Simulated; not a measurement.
Two G0W0 runs on GeAs (P-1).

The cell holds 12 atoms: 6 Ge and 6 As. Cell: a = 3.810 Å, b = 7.669 Å, c = 9.322 Å, α = 81.7°, β = 90.0°, γ = 75.6°.

```
Ge As
1.0
     3.80996    0.00139   -0.00122
     1.90215    7.41859   -0.39432
     0.00232    1.87114    9.13238
Ge As
6 6
Direct
  0.25102 0.49786 0.21494
  0.74898 0.50214 0.78506
  0.37589 0.24827 0.07343
  0.62411 0.75173 0.92657
  0.93072 0.13860 0.41085
  0.06928 0.86140 0.58915
  0.64604 0.70773 0.19133
  0.35396 0.29227 0.80867
  0.97299 0.05411 0.16241
  0.02701 0.94589 0.83759
  0.33467 0.33071 0.46075
  0.66533 0.66929 0.53925
```

The structure was relaxed with LDA. The runs that relaxed it are not among those shown. PAW set soft_2, made with PBE.

The first (start LDA, 4×4×2 mesh, 408 empty bands, screening to 78 eV; 1 × NVIDIA H100 80GB HBM3 (shared by 6 runs) with 3 threads of AMD EPYC 7R13 (Zen 3), shared host) gave, on its mesh: starting gap 0.17 eV, G0W0 gap 0.48 eV, RPA ε∞ (mean) 93.36, 72 s.

Q: The second changes frequency model from contour deformation to plasmon pole. What does it give?

It gave: starting gap 0.17 eV, G0W0 gap 0.44 eV, RPA ε∞ (mean) 93.36, 2.1 min. The G0W0 gap moves by −0.04 eV, +0.00 eV from the start and −0.04 eV from the correction. Σc changes by −0.01 eV at the valence top and −0.05 eV at the conduction bottom, and Σx − Vxc between them by +0.00 eV.

Limits: not at the basis limit; screening runs away on this mesh; no spin-orbit coupling; coarse k mesh.

[Paths, hosts, dates, memory and timing lines, banners, echoed tables and standing remarks are left out of the program output.]

[Logs are printed without paths, hosts, clocks, repeated set-up lines and the standing remarks that a program may print on its own settings, such as how far it seeks lower states.]

[Runs of the session that timed out or met a known fault of the program may be left out.]

[Cells called generated may have been cut or substituted from an entry of the Crystallography Open Database or the Materials Project.]

[Hosts, paths, dates, database ids (printed as entryN), source tags and the programs' standing remarks are cut or masked in the printed files.]
